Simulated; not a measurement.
# From spin parameters to the magnetic ion

The database entry behind the starting cell is an old determination (1943), so it need not match the best structure at ambient conditions.

A crystal has the composition LaMO3, where M is a 3d element. A calculation (PBE+U, spin-orbit coupling in second variation) gives:

```
S                    : 5/2
g                    : 2.0106 (isotropic)
moment in its sphere : 3.92 μB
```

**Question.** Which ion is it, and why?

The crystal is LaFeO3, space group Pm-3m. The spin sits on Fe, with 6 O at 1.95 Å round it. With the usual charges of the other elements M must be +3. The high-spin ion of that charge with S = 5/2 in this row is Fe³⁺ high-spin d⁵. Low-spin ions are left aside. The shift from the free-electron value is small, as for a half-filled shell without orbital momentum.

Measured cost: 24 s on 2 threads of AMD EPYC 9R45 (Zen 5), shared host (SCF, magnetic anisotropy and fields at the nuclei, PBE+U, spin-polarised, LaFeO3, 5 atoms, k-mesh 5×5×5, cutoff 420 eV).

[Logs are printed without paths, hosts, clocks, repeated set-up lines and the standing remarks that a program may print on its own settings, such as how far it seeks lower states.]

[Hosts, paths, dates, database ids (printed as entryN), source tags and the programs' standing remarks are cut or masked in the printed files.]
